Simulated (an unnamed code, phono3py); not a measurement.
# Calculated records

Scattering channels in CaO (Lime, Fm-3m), one at a time. It takes space group Fm-3m (No. 225, cubic). Conventional cell: a = 4.707 Å, b = 4.707 Å, c = 4.707 Å, α = 90.00°, β = 90.00°, γ = 90.00°. Nearest to Ca lie 6 O at 2.35 Å. Nearest to O lie 6 Ca at 2.35 Å. Farther neighbours and most contacts between anions are not listed. The calculation used DFT LDA, scalar-relativistic, plane waves, PAW; PAW set soft_1; phono3py on the unnamed code's force constants (and 1 further level or step) in phono3py 4.10.0 and the unnamed code, with third order supercell 3×3×3, 6×6×6 supercell, pair cutoff 3.479 Å, dipole term on, q-mesh of the transport sums 23×23×23, isotopes natural, solver RTA, delta function tetrahedron in one of its runs. The κ at 300 K, RTA, natural isotopes, mesh 23×23×23 is 36.8 W/m/K. The κ at 300 K, RTA, pure, mesh 23×23×23 is 39.2 W/m/K. The κ at 300 K, LBTE, mesh 19×19×19 is 38.9 W/m/K and the κ at 300 K, with coherences, mesh 23×23×23 is 36.9 W/m/K. The κ at 300 K, no dipole term, mesh 23×23×23 is 36.8 W/m/K. It took 19 runs, 21 min in all on 8 threads of Arm Neoverse V1, shared host (the runs of this entry). On these constants κ of CaO (Lime) at 300 K is 36.8 W/(m K) in the base run, by relaxation time; smearing and coherences move that between 31.8 and 37.2. The full solution gives 38.9 W/(m K) (phono3py, mesh 19×19×19). On the same constants and mesh the unnamed code's figure, which includes its coherence part, and phono3py's, which doesn't, differ by up to 1.8 %; with phono3py's own coherence part added, which is defined differently, the largest difference is 0.028 %. The last step of the mesh series (21 to 27) moves κ at 300 K by -0.3 %, while the coarsest mesh gives 85 % of the densest value. A measured thermal conductivity near room temperature is 27 W/m/K (arXiv:1611.05714); the calculated 38.9 W/m/K differs by +44 %. The relaxed cell is 6 % smaller in volume than the database cell, which stiffens most phonons and usually raises κ; no run here tested that. Four-phonon, defect and boundary scattering, which are left out, would lower the calculated value; thermal expansion is left out too.

[Hosts, paths, dates, database ids (printed as entryN), source tags and the programs' standing remarks are cut or masked in the printed files.]

[A step with changed settings may run another functional than the one named; its input shows which.]
